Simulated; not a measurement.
## V_O in SnO2 (P4_2/mnm), charge +2

How does the lattice of SnO2 (P4_2/mnm) respond to V_O at charge +2, and which states lie at the filling edge? The model is a cell of 72 host atoms with 1 O taken out.

Method: plane-wave PAW DFT, PBEsol; relaxation and single points of a defect supercell at fixed charge in a uniform background.

**1. Set-up**

The cell holds 71 atoms: 24 Sn and 47 O. Cell: a = 9.537 Å, b = 9.538 Å, c = 9.634 Å, α = 90.0°, β = 90.0°, γ = 90.0°. It derives from SnO2 (space group P4_2/mnm). Nearest the centre at fractional (0.403, 0.597, 0.500): Sn25 at 2.07 Å, Sn67 at 2.07 Å, Sn61 at 2.07 Å, O46 at 2.61 Å, O68 at 2.92 Å, O62 at 2.92 Å, O32 at 2.92 Å, O27 at 2.92 Å. The cell carries charge +2.

Coordinates:

```xyz
71
Lattice="9.5366 0.0000 0.0000 0.0000 9.5379 0.0000 0.0000 0.0000 9.6341" Properties=species:S:1:pos:R:3 pbc="T T T"
Sn    2.3841    2.3845    1.6057
Sn    0.0000    0.0000    0.0000
O     1.4603    1.4609    0.0000
O     3.8444    0.9235    1.6057
O     0.9239    3.8454    1.6057
O     3.3080    3.3080    0.0000
Sn    2.3841    2.3845    4.8171
Sn    0.0000    0.0000    3.2114
O     1.4603    1.4609    3.2114
O     3.8444    0.9235    4.8171
O     0.9239    3.8454    4.8171
O     3.3080    3.3080    3.2114
Sn    2.3841    2.3845    8.0284
Sn    0.0000    0.0000    6.4228
O     1.4603    1.4609    6.4228
O     3.8444    0.9235    8.0284
O     0.9239    3.8454    8.0284
O     3.3080    3.3080    6.4228
Sn    2.3841    7.1534    1.6057
Sn    0.0000    4.7689    0.0000
O     1.4603    6.2299    0.0000
O     3.8444    5.6925    1.6057
O     0.9239    8.6143    1.6057
O     3.3080    8.0770    0.0000
Sn    2.3841    7.1534    4.8171
Sn    0.0000    4.7689    3.2114
O     1.4603    6.2299    3.2114
O     0.9239    8.6143    4.8171
O     3.3080    8.0770    3.2114
Sn    2.3841    7.1534    8.0284
Sn    0.0000    4.7689    6.4228
O     1.4603    6.2299    6.4228
O     3.8444    5.6925    8.0284
O     0.9239    8.6143    8.0284
O     3.3080    8.0770    6.4228
Sn    7.1524    2.3845    1.6057
Sn    4.7683    0.0000    0.0000
O     6.2286    1.4609    0.0000
O     8.6127    0.9235    1.6057
O     5.6921    3.8454    1.6057
O     8.0763    3.3080    0.0000
Sn    7.1524    2.3845    4.8171
Sn    4.7683    0.0000    3.2114
O     6.2286    1.4609    3.2114
O     8.6127    0.9235    4.8171
O     5.6921    3.8454    4.8171
O     8.0763    3.3080    3.2114
Sn    7.1524    2.3845    8.0284
Sn    4.7683    0.0000    6.4228
O     6.2286    1.4609    6.4228
O     8.6127    0.9235    8.0284
O     5.6921    3.8454    8.0284
O     8.0763    3.3080    6.4228
Sn    7.1524    7.1534    1.6057
Sn    4.7683    4.7689    0.0000
O     6.2286    6.2299    0.0000
O     8.6127    5.6925    1.6057
O     5.6921    8.6143    1.6057
O     8.0763    8.0770    0.0000
Sn    7.1524    7.1534    4.8171
Sn    4.7683    4.7689    3.2114
O     6.2286    6.2299    3.2114
O     8.6127    5.6925    4.8171
O     5.6921    8.6143    4.8171
O     8.0763    8.0770    3.2114
Sn    7.1524    7.1534    8.0284
Sn    4.7683    4.7689    6.4228
O     6.2286    6.2299    6.4228
O     8.6127    5.6925    8.0284
O     5.6921    8.6143    8.0284
O     8.0763    8.0770    6.4228
```

Known beforehand: the electronic dielectric constant, (4.60, 4.60, 4.91), and the static one, (13.48, 13.48, 10.41), from a response run on this crystal (DFPT, PBEsol) at that run's own cell.

The cell's shortest repeat is 9.5 Å.

**2. Geometry, PBEsol**

Each atom starts 0.05 Å or so off its site in a random direction: a symmetric start keeps its symmetry, and would miss off-centre moves and Jahn–Teller distortions. Forces are taken at one point at (¼, ¼, ¼). The cell holds 2 electrons fewer than the neutral one, with a uniform background that keeps it neutral on the whole.

Contents of qp2.relax/input.yaml:

```yaml
crystal:
  lattice:
    - [4.76829321, 0.0, 0.0]
    - [0.0, 4.76893569, 0.0]
    - [0.0, 0.0, 3.21137958]
  atoms:
    - { symbol: Sn, position: [0.5, 0.5, 0.5] }
    - { symbol: Sn, position: [0.0, 0.0, 0.0] }
    - { symbol: O, position: [0.3062512, 0.30634092, 0.0] }
    - { symbol: O, position: [0.8062512, 0.19365908, 0.5] }
    - { symbol: O, position: [0.1937488, 0.80634092, 0.5] }
    - { symbol: O, position: [0.6937488, 0.69365908, 0.0] }
  supercell: [2, 2, 3]
  defects: [{ vacancy: 27 }]
total_charge: 2
basis:
  ecutwfc: 420
  xc_grid: 2
hamiltonian:
  xc: pbesol
  pseudopotentials: { kind: paw, paw: { folder: soft_1 }, xc_functional: pbe }
kpoints:
  mp_grid: { grid: [1, 1, 1], shift: [0.25, 0.25, 0.25] }
scf:
  occupations: { method: fixed }
  max_iter: 60
output:
  forces: true
  charged_corrections: { epsilon: [4.6, 4.6, 4.91], static_epsilon: [13.48, 13.48, 10.41] }
relax:
  f_tol: 0.02
  max_steps: 80
  random_displacement: { amplitude: 0.05, seed: 6391 }
checkpoint:
  write: "../qp2.relax.run"
  compress: false
  write_wavefunctions: true
  write_every: 100000
```

Launch:

```console
> dft run input.yaml --threads 4 --pin off --max-ram 15073MiB --backend cpu --events-out ev --progress --plain --runs-dir out
```

Numbers of over 12 decimals in the logs are rounded to 6 here.

Log:

```text
[... repeated set-up lines and file paths are left out, and long positions are rounded to six places ...]
Engine: dft, aarch64-unknown-linux-gnu
Pseudopotentials: kind: paw
Pseudopotential: Sn, paw, valence charge 14, recommended cutoff 420 eV (normal), soft_1/Sn.paw
Pseudopotential: O, paw, valence charge 6, recommended cutoff 420 eV (normal), soft_1/O.paw
Functional definition: PBEsol
  exchange = pbesol_x
  correlation = pbesol_c
Crystal: 71 atoms, lattice volume = 876.309 Å³
Basis set: ecut = 420 eV, 17113 PW (Γ), exchange–correlation on 128×128×144 points (8 copies of the dense FFT grid, shifted against one another)
Bands: 379, of which v1, the nominal top of the filled ones, is band 308 counted from 1 (307 counted from 0)
Symmetry: 1 space group operations
k-points: 1
Non-local potential: Sn, projectors of the file, l = 0: 2, l = 1: 2, l = 2: 2, l = 3: 1
Non-local potential: O, projectors of the file, l = 0: 2, l = 1: 2, l = 2: 1
PAW form: soft (Blöchl's): semilocal exchange-correlation on the pseudo side does not see the compensation charge
PAW frozen core: Sn, regenerated for the run's functional, and the local potential with it (the file was generated under x = pbe(κ = 0.804, μ = 0.219515), c = pbe(β = 0.066725))
PAW frozen core: O, regenerated for the run's functional, and the local potential with it (the file was generated under x = pbe(κ = 0.804, μ = 0.219515), c = pbe(β = 0.066725))
PAW one-centre angular grid: Sn, 590 points (default); XC on 64 Gauss nodes
PAW one-centre angular grid: O, 110 points (default); XC on 64 Gauss nodes
Initial density: superposition of atomic densities (chi_scale 0.1, normalization cell, long waves kept (reshape's long-wave potential 0.24 eV rms))
Initial wavefunctions: pseudopotential atomic-orbital guess
Functional: x = pbesol(κ = 0.804, μ = 0.123457), c = pbesol(β = 0.046)
SCF iter   1: F=—  HF=-169184.013158 eV  |F-HF|=—  |Δ(HF+E_count)|=         —  Δρ=7.31e-2  dr2=3.62e1  ethr=3.10e-3  ⟨swp⟩=4.0  Hψ=1214  notcnv=0  defer=68
preconditioner: auto → Resta (q_TF=auto, 2.573 Å⁻¹)  ε∞=3.5  [insulator: Δε(μ)=1.385 eV  Ē_g=19.760 eV  n_scr=250 (ndim 8)  ℏωp=31.1 eV  f_vac=0.000  ε∞_Penn≈3.5]
SCF iter   2: F=—  HF=-169175.975367 eV  |F-HF|=—  |Δ(HF+E_count)|=    8.04e0  Δρ=3.61e-2  dr2=6.26e0  ethr=3.10e-3  ⟨swp⟩=3.0  Hψ=724  notcnv=0  defer=67
SCF iter   3: F=—  HF=-169174.789969 eV  |F-HF|=—  |Δ(HF+E_count)|=    1.19e0  Δρ=1.15e-2  dr2=1.14e0  ethr=1.02e-3  ⟨swp⟩=3.0  Hψ=619  notcnv=0  defer=68
SCF iter   4: F=—  HF=-169174.639091 eV  |F-HF|=—  |Δ(HF+E_count)|=   1.51e-1  Δρ=3.70e-3  dr2=1.12e-1  ethr=1.85e-4  ⟨swp⟩=2.0  Hψ=491  notcnv=0  defer=69
SCF iter   5: F=—  HF=-169174.651117 eV  |F-HF|=—  |Δ(HF+E_count)|=   1.20e-2  Δρ=2.44e-3  dr2=4.61e-2  ethr=1.81e-5  ⟨swp⟩=3.0  Hψ=624  notcnv=0  defer=69
SCF iter   6: F=—  HF=-169174.648932 eV  |F-HF|=—  |Δ(HF+E_count)|=   2.18e-3  Δρ=6.32e-4  dr2=3.01e-3  ethr=7.49e-6  ⟨swp⟩=2.0  Hψ=530  notcnv=0  defer=69
SCF iter   7: F=—  HF=-169174.652470 eV  |F-HF|=—  |Δ(HF+E_count)|=   3.54e-3  Δρ=4.50e-4  dr2=1.60e-3  ethr=4.88e-7  ⟨swp⟩=2.0  Hψ=502  notcnv=0  defer=69
SCF iter   8: F=—  HF=-169174.652326 eV  |F-HF|=—  |Δ(HF+E_count)|=   1.44e-4  Δρ=7.88e-5  dr2=4.74e-5  ethr=2.59e-7  ⟨swp⟩=2.0  Hψ=499  notcnv=0  defer=69
SCF iter   9: F=—  HF=-169174.652356 eV  |F-HF|=—  |Δ(HF+E_count)|=   2.97e-5  Δρ=4.43e-5  dr2=1.53e-5  ethr=1.62e-9  ⟨swp⟩=4.0  Hψ=1140  notcnv=0
SCF iter  10: F=-169174.652357 eV  HF=-169174.652361 eV  |F-HF|=3.94e-6  |Δ(HF+E_count)|=   5.17e-6  Δρ=2.88e-5  dr2=6.64e-6  ethr=1.62e-9  ⟨swp⟩=4.0  Hψ=1132  notcnv=0
SCF 1 converged in 10 iterations: F = -169174.652357 eV  dr2 = 6.64e-6
  greatest PAW one-centre occupation: 0.997 electrons in one spin orbital (limit 2), on the Sn atom at site 6 (counted from 0), in its partial waves of l = 2
relax step   1: F+E_penalty+E_count = -169174.65235686 eV  Δ(F+E_penalty+E_count) = +0.000e0 eV  max|allowed force component| = 3.060e0 eV/Å  Δτ_max = 0.0000 Å  (10 SCF iters, dr2 threshold 1.00e-5 eV, accepted)
[... the SCF cycles and remarks between the steps are left out from here to the last step ...]
relax step   2: F+E_penalty+E_count = -169176.99475616 eV  Δ(F+E_penalty+E_count) = -2.342e0 eV  max|allowed force component| = 8.539e-1 eV/Å  Δτ_max = 0.1992 Å  (7 SCF iters, dr2 threshold 1.00e-4 eV, accepted)
relax step   3: F+E_penalty+E_count = -169177.44439544 eV  Δ(F+E_penalty+E_count) = -4.496e-1 eV  max|allowed force component| = 1.798e-1 eV/Å  Δτ_max = 0.0926 Å  (7 SCF iters, dr2 threshold 4.56e-5 eV, accepted)
relax step   4: F+E_penalty+E_count = -169177.45200549 eV  Δ(F+E_penalty+E_count) = -7.610e-3 eV  max|allowed force component| = 3.857e-2 eV/Å  Δτ_max = 0.0316 Å  (7 SCF iters, dr2 threshold 2.02e-6 eV, accepted)
SCF iter   1: F=—  HF=-169177.451475 eV  |F-HF|=—  |Δ(HF+E_count)|=         —  Δρ=4.27e-4  dr2=6.84e-4  ethr=1.24e-6  ⟨swp⟩=5.0  Hψ=848  notcnv=0  defer=69
SCF iter   2: F=—  HF=-169177.451313 eV  |F-HF|=—  |Δ(HF+E_count)|=   1.63e-4  Δρ=2.01e-4  dr2=1.46e-4  ethr=1.11e-7  ⟨swp⟩=3.0  Hψ=758  notcnv=0  defer=69
SCF iter   3: F=—  HF=-169177.451297 eV  |F-HF|=—  |Δ(HF+E_count)|=   1.60e-5  Δρ=6.59e-5  dr2=2.78e-5  ethr=2.37e-8  ⟨swp⟩=2.0  Hψ=620  notcnv=0  defer=67
SCF iter   4: F=—  HF=-169177.452675 eV  |F-HF|=—  |Δ(HF+E_count)|=   1.38e-3  Δρ=2.51e-5  dr2=5.54e-6  ethr=4.52e-9  ⟨swp⟩=2.0  Hψ=500  notcnv=0  defer=67
SCF iter   5: F=—  HF=-169177.452675 eV  |F-HF|=—  |Δ(HF+E_count)|=   3.37e-7  Δρ=9.89e-6  dr2=8.44e-7  ethr=8.99e-10  ⟨swp⟩=2.0  Hψ=618  notcnv=0  defer=67
SCF iter   6: F=—  HF=-169177.452675 eV  |F-HF|=—  |Δ(HF+E_count)|=   4.61e-8  Δρ=3.84e-6  dr2=1.23e-7  ethr=1.37e-10  ⟨swp⟩=2.0  Hψ=619  notcnv=0  defer=67
SCF iter   7: F=-169177.452675 eV  HF=-169177.452675 eV  |F-HF|=3.78e-9  |Δ(HF+E_count)|=   6.14e-9  Δρ=1.05e-6  dr2=9.48e-9  ethr=1.62e-11  ⟨swp⟩=4.0  Hψ=1140  notcnv=0
SCF 5 converged in 7 iterations: F = -169177.452675 eV  dr2 = 9.48e-9
relax step   5: F+E_penalty+E_count = -169177.45267490 eV  Δ(F+E_penalty+E_count) = -6.694e-4 eV  max|allowed force component| = 4.482e-3 eV/Å  Δτ_max = 0.0055 Å  (7 SCF iters, accepted)
NSCF: frozen V_eff on 1 k-points
the band table was solved once a step of the walk had ended and its energy, with any forces and stress, was formed, with the checks that follow a solve (1651 applications of the Hamiltonian). They found nothing against the state; [...]
SCF converged after 7 iterations
Free energy (F): -169177.452675 eV
Harris-Foulkes:  -169177.452675 eV  (|F-HF|=3.78e-9)
Internal energy: -169177.452675 eV  (E = F + TS)
E sigma→0 (E₀):  -169177.452675 eV
Fermi energy:    8.852612 eV
--- Per-component energies (eV) ---
  E_band       = -1685.204270
  E_kinetic    = 11981.388058
  E_local      = -38846.088761  (includes V_loc(G=0)·N_el)
  E_nonlocal   = 6012.810361
  E_hartree    = 17629.459701
  E_xc         = -6270.962937
  E_vxc        = -6145.606249  (∫ρ·V_xc dr)
  E_paw        = -110589.154341  (= ΣΔE_a)
  E_vpaw       = -9946.672008  (= ΣTr[D̂ρ^β])
  E_aug_tail   = 0.045567  (compensation charges beyond the density's cutoff)
  E_ewald      = -49103.445004
  E_core_change = 8.494681  (= ΣΔE_core)
  E_smearing   = -0.000000  (= −TS)
  E_closure    = -0.000000  (closes the sum)
  E_deformation_potential = 34.813626  (in the stress; not in F)
  Σ components = -169177.452675   (vs F -169177.452675, Δ=0.00e0)
--- Forces (eV/Å), atoms counted from 1 ---
  atom   1  Sn    -0.00086030    -0.00080696    -0.00079603
  atom   2  Sn     0.00310562    -0.00348898     0.00017291
  [... 15 atoms left out ...]
  atom  18  O      0.00112534     0.00071696    -0.00052965
  [... 6 atoms left out ...]
  atom  25  Sn    -0.00007836    -0.00097615    -0.00044346
  [... 1 atom left out ...]
  atom  27  O     -0.00134068    -0.00081574    -0.00089016
  [... 4 atoms left out ...]
  atom  32  O     -0.00014925     0.00052429     0.00101566
  [... 2 atoms left out ...]
  atom  35  O     -0.00020512     0.00074722     0.00100381
  [... 10 atoms left out ...]
  atom  46  O     -0.00033495    -0.00009911    -0.00004116
  [... 14 atoms left out ...]
  atom  61  Sn    -0.00252346     0.00338128     0.00047908
  atom  62  O     -0.00041413    -0.00134792     0.00012263
  [... 4 atoms left out ...]
  atom  67  Sn    -0.00337917     0.00342097    -0.00107728
  atom  68  O     -0.00042586    -0.00168562    -0.00024711
  [... 3 atoms left out ...]
  max |Σ_I F_I| component: 7.93e-6 eV/Å
--- Charged-cell corrections in eV (Makov–Payne, q = +2.000 e, ε = [13.480, 13.480, 10.410]) ---
  F (periodic)     = -169177.452675  (uncorrected; the corrections below are reported, never added to it)
  E_corr1          = +0.685827  (monopole, q²α_M/2ε̄L, of the cell on which ε is isotropic)
  F Makov-Payne    = -169176.766848  (F + E_corr1; no measured alignment; for a localised charge, not one spread in a band: unchecked)
  no potential alignment in this run, which stands beside a crystal: run the host's input off dft write-host-input, and read the two finished runs by dft place-levels (neither reads a slab, a wire or a sheet, whose cell leaves a vacuum)
--- Band table (eV) ---
  k-point 0: bands = ["-12.2149", "-12.1026", "-12.0682", "-12.0406", [... 371 left out ...] "19.6502", "19.6981", "19.7187", "19.7259"]
--- Relaxed structure (5 steps of the walk, 5 accepted, 0 SCFs on fresh bases) ---
  F+E_penalty+E_count = -169177.45267490 eV   max|allowed force component| = 4.482e-3 eV/Å
  atoms:
    - { symbol: Sn, position: [0.248924, 0.250845, 0.165876] }
    - { symbol: Sn, position: [0.005668, -0.005227, -0.000374] }
    [... 15 atoms left out ...]
    - { symbol: O, position: [0.346845, 0.354378, 0.663656] }
    [... 6 atoms left out ...]
    - { symbol: Sn, position: [0.233388, 0.767070, 0.499631] }
    [... 1 atom left out ...]
    - { symbol: O, position: [0.162287, 0.647460, 0.338862] }
    [... 4 atoms left out ...]
    - { symbol: O, position: [0.162412, 0.647379, 0.660381] }
    [... 2 atoms left out ...]
    - { symbol: O, position: [0.353025, 0.838125, 0.660401] }
    [... 10 atoms left out ...]
    - { symbol: O, position: [0.587701, 0.412785, 0.499624] }
    [... 14 atoms left out ...]
    - { symbol: Sn, position: [0.513321, 0.487036, 0.318497] }
    - { symbol: O, position: [0.646006, 0.653631, 0.335601] }
    [... 4 atoms left out ...]
    - { symbol: Sn, position: [0.513413, 0.487106, 0.680757] }
    - { symbol: O, position: [0.646131, 0.653635, 0.663684] }
    [... 3 atoms left out ...]
```

The job ended after 85 s (4 threads of Arm Neoverse V2, shared host; peak memory 2 GiB).

Step by step:

```csv
step,energy less that of the first step (eV),largest force component (eV/Å)
1,0.0000,3.0597
2,-2.3424,0.8539
3,-2.7920,0.1798
4,-2.7996,0.0386
5,-2.8003,0.0045
```

The atoms that moved most (Å, from the sites as typed, ahead of the random displacement, the mean shift of all atoms taken out):

```
atom      dx      dy      dz  length
Sn25  -0.161   0.161   0.000   0.228
Sn67   0.125  -0.125   0.139   0.225
Sn61   0.125  -0.125  -0.139   0.225
 O46  -0.090   0.090   0.000   0.127
 O28  -0.083   0.083   0.000   0.118
 O32   0.086  -0.057  -0.057   0.118
 O29   0.057  -0.086   0.057   0.118
 O52   0.045  -0.046   0.098   0.117
```

The largest force component ends at 0.0045 eV/Å, within the tolerance of 0.02 eV/Å. The energy fell by 2.80 eV, counted from the randomly displaced start.

Neighbours of the ideal centre at the end:

```
atom  distance (Å)
Sn67         2.288
Sn25         2.293
Sn61         2.293
 O46         2.486
 O32         2.809
 O35         2.813
 O27         2.814
 O29         2.816
 O18         2.850
 O12         2.855
 O68         2.855
 O62         2.858
```

(Part 1 of 2 ends here.)

[Logs are printed without paths, hosts, clocks, repeated set-up lines and the standing remarks that a program may print on its own settings, such as how far it seeks lower states.]

[Hosts, paths, dates, database ids (printed as entryN), source tags and the programs' standing remarks are cut or masked in the printed files.]

[A defect's name tells the site on which it was built; relaxed atoms can leave that site.]

[For some hosts the program warned that the k-mesh of the response run may be too coarse for force constants and the static dielectric constant; such warnings are not shown here.]
